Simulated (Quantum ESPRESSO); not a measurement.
Computed O K edges (Quantum ESPRESSO XSpectra, LDA (with +U on some cations), excited-electron core hole (neutral cell), supercells with 5.4 to 5.8 Å between holes, Lorentzian half width 0.4 eV up to 4 eV, rising linearly to 1.75 eV at 25 eV (folded afterwards from narrower runs)) of these absorbers are given in random order:
A. LiTiO2 (R-3m): 3 Ti at 2.06 Å and 3 Li at 2.14 Å (distorted octahedral, site symmetry 3m)
B. SrCoO3 (Pm-3m): 2 Co at 1.91 Å (linear, site symmetry 4/mmm)
C. Ag2PdO2 (Immm): 2 Pd at 2.03 Å and 2 Ag at 2.28 Å (4-fold, site symmetry mm2)

Energy from 523.1 eV of photon energy (total-energy differences, less 8.8 eV, the free-atom term for the hole's spin); mean of 1 over the first 20 eV. In the free atom LDA prices this hole about 4 eV below PBE, which is itself good to a few eV.

```csv
E (eV),spectrum 1,spectrum 2,spectrum 3
-2.0,0.04,0.07,0.06
-1.5,0.04,0.09,0.07
-1.0,0.05,0.12,0.09
-0.5,0.05,0.20,0.11
0.0,0.06,0.44,0.14
0.5,0.07,0.68,0.21
1.0,0.09,0.84,0.35
1.5,0.11,0.79,0.86
2.0,0.16,0.73,1.83
2.5,0.27,0.60,2.23
3.0,0.62,0.53,1.82
3.5,0.92,0.34,1.17
4.0,0.94,0.26,0.99
4.5,0.91,0.28,0.97
5.0,0.79,0.38,1.00
5.5,1.09,0.58,1.07
6.0,1.79,0.90,1.14
6.5,1.34,1.24,1.08
7.0,0.87,1.50,1.10
7.5,0.89,1.69,1.20
8.0,1.15,1.58,1.25
8.5,1.41,1.26,1.28
9.0,1.55,1.00,1.19
9.5,1.67,0.90,1.06
10.0,1.70,0.95,0.93
10.5,1.73,1.11,0.85
11.0,1.87,1.29,0.84
11.5,1.89,1.40,0.87
12.0,1.66,1.45,0.92
12.5,1.35,1.53,0.96
13.0,1.15,1.70,0.97
13.5,1.09,1.86,0.96
14.0,1.09,1.81,0.96
14.5,1.15,1.60,0.97
15.0,1.11,1.40,0.98
15.5,0.95,1.25,0.98
16.0,0.79,1.08,0.96
16.5,0.65,0.90,0.92
17.0,0.56,0.76,0.84
17.5,0.52,0.69,0.75
18.0,0.51,0.66,0.68
18.5,0.52,0.65,0.63
19.0,0.52,0.65,0.60
19.5,0.51,0.66,0.59
20.0,0.50,0.68,0.58
20.5,0.50,0.71,0.59
21.0,0.48,0.75,0.61
21.5,0.46,0.78,0.63
22.0,0.44,0.79,0.65
22.5,0.42,0.75,0.67
23.0,0.42,0.69,0.70
23.5,0.43,0.63,0.73
24.0,0.46,0.59,0.76
24.5,0.49,0.56,0.79
25.0,0.53,0.53,0.81
25.5,0.56,0.51,0.83
26.0,0.58,0.49,0.86
26.5,0.60,0.49,0.87
27.0,0.62,0.49,0.89
27.5,0.65,0.50,0.89
28.0,0.69,0.52,0.87
28.5,0.74,0.54,0.83
29.0,0.80,0.56,0.79
29.5,0.86,0.57,0.75
30.0,0.91,0.58,0.73
30.5,0.95,0.59,0.71
31.0,0.98,0.59,0.70
31.5,1.00,0.60,0.69
32.0,1.00,0.61,0.68
```

Question: Which spectrum belongs to which crystal?

Spectrum 1 is A (rising edge 526.2 eV, maxima 0.8 eV (0.94), 3.1 eV (1.81) and 8.3 eV (1.92) above its zero). Spectrum 2 is B (rising edge 523.5 eV, maxima 0.9 eV (0.84), 7.6 eV (1.70) and 13.6 eV (1.87) above its zero). Spectrum 3 is C (rising edge 524.6 eV, maxima 0.8 eV (2.24) and 6.7 eV (1.29) above its zero). After the best relative shift (up to 4 eV allowed) the most alike pair, SrCoO3 (Pm-3m) and LiTiO2 (R-3m), differs by 37 % r.m.s., the least alike, Ag2PdO2 (Immm) and SrCoO3 (Pm-3m), by 49 %. Between 0 and 20 eV on the axis shown, these two part most near 2.6 eV, where Ag2PdO2 (Immm) is higher by 1.6. The rising edges span 2.7 eV, lowest for SrCoO3 (Pm-3m).

The spins start ferromagnetically in a simple order, which needn't be the measured one; gap and edge can depend on it. Lifetime broadening is put in by hand, and intensities beyond about 20 eV depend on it. An odd electron count makes a spin-paired run metallic (right for a metal, not for a magnetic or distorted insulator) in LiTiO2 (R-3m). No gap over 0.35 eV is found on the unit cell's mesh (right for a metal, a fault of the functional for a small-gap or correlated insulator) in LiTiO2 (R-3m), SrCoO3 (Pm-3m) and Ag2PdO2 (Immm). All cells keep the holes under 6.5 Å apart, so shapes are probably not fully converged. The structures are entries of the Crystallography Open Database and the Materials Project (computed), used as given.

Wall times in the study that this comes from, which may hold more runs than are used here, on shared hosts:

| program | run | level | formula | atoms | k-mesh | cutoff | core hole | hardware | runs | wall time |
| --- | --- | --- | --- | --- | --- | --- | --- | --- | --- | --- |
| Quantum ESPRESSO's pw.x | SCF | LDA | Ag2PdO2 | 5 | 11×11×11 | 50 Ry | – | 4 MPI ranks of AMD EPYC 9R14 (Zen 4) | 1 | 79 s |
| Quantum ESPRESSO's pw.x | SCF | LDA | Ag2PdO2 | 10 | 6×5×6 | 50 Ry | various | 4 MPI ranks of AMD EPYC 9R14 (Zen 4) | 3 | 71 to 77 s each |
| Quantum ESPRESSO's ld1.x | pseudopotential | LDA | Ag2PdO2 | 10 | – | – | XCH | 1 thread of AMD EPYC 9R14 (Zen 4) | 1 | 0.83 s |
| Quantum ESPRESSO's xspectra.x | absorption spectrum | LDA | Ag2PdO2 | 10 | 7×6×7 | 50 Ry | XCH | 4 MPI ranks of AMD EPYC 9R14 (Zen 4) | 1 | 6.5 min |
| Quantum ESPRESSO's pw.x | SCF | LDA, spin-polarised | SrCoO3 | 5 | 7×7×7 | 50 Ry | – | 4 MPI ranks of Arm Neoverse V1 | 1 | 52 s |
| Quantum ESPRESSO's pw.x | SCF | LDA, spin-polarised | SrCoO3 | 10 | 7×7×7 | 50 Ry | various | 4 MPI ranks of Arm Neoverse V1 | 3 | 2.2 to 3.9 min each |
| Quantum ESPRESSO's ld1.x | pseudopotential | LDA | SrCoO3 | 10 | – | – | XCH | 1 thread of Arm Neoverse V1 | 1 | 0.64 s |
| Quantum ESPRESSO's xspectra.x | absorption spectrum | LDA | SrCoO3 | 10 | 8×8×8 | 50 Ry | XCH | 4 MPI ranks of Arm Neoverse V1 | 1 | 13 min |
| Quantum ESPRESSO's pw.x | SCF | LDA+U | LiTiO2 | 4 | 11×11×11 | 52 Ry | – | 4 MPI ranks of Arm Neoverse V2 | 1 | 3.3 min |
| Quantum ESPRESSO's pw.x | SCF | LDA+U | LiTiO2 | 16 | 5×5×5 | 52 Ry | various | 4 MPI ranks of Arm Neoverse V2 | 2 | 6.2 to 6.6 min each |
| Quantum ESPRESSO's ld1.x | pseudopotential | LDA+U | LiTiO2 | 16 | – | – | XCH; HCH | 1 thread of Arm Neoverse V2 | 2 | 0.67 to 0.68 s each |
| Quantum ESPRESSO's xspectra.x | absorption spectrum | LDA+U | LiTiO2 | 16 | 6×6×6 | 52 Ry | XCH | 4 MPI ranks of Arm Neoverse V2 | 1 | 7.4 min |

Each time is that of one step. Some steps read the files of earlier runs, which need not all be listed here.

[Logs are printed without paths, hosts, clocks, repeated set-up lines and the standing remarks that a program may print on its own settings, such as how far it seeks lower states.]

[Hosts, paths, dates, database ids (printed as entryN), source tags and the programs' standing remarks are cut or masked in the printed files.]

[This study's Quantum ESPRESSO runs used version 7.5.]
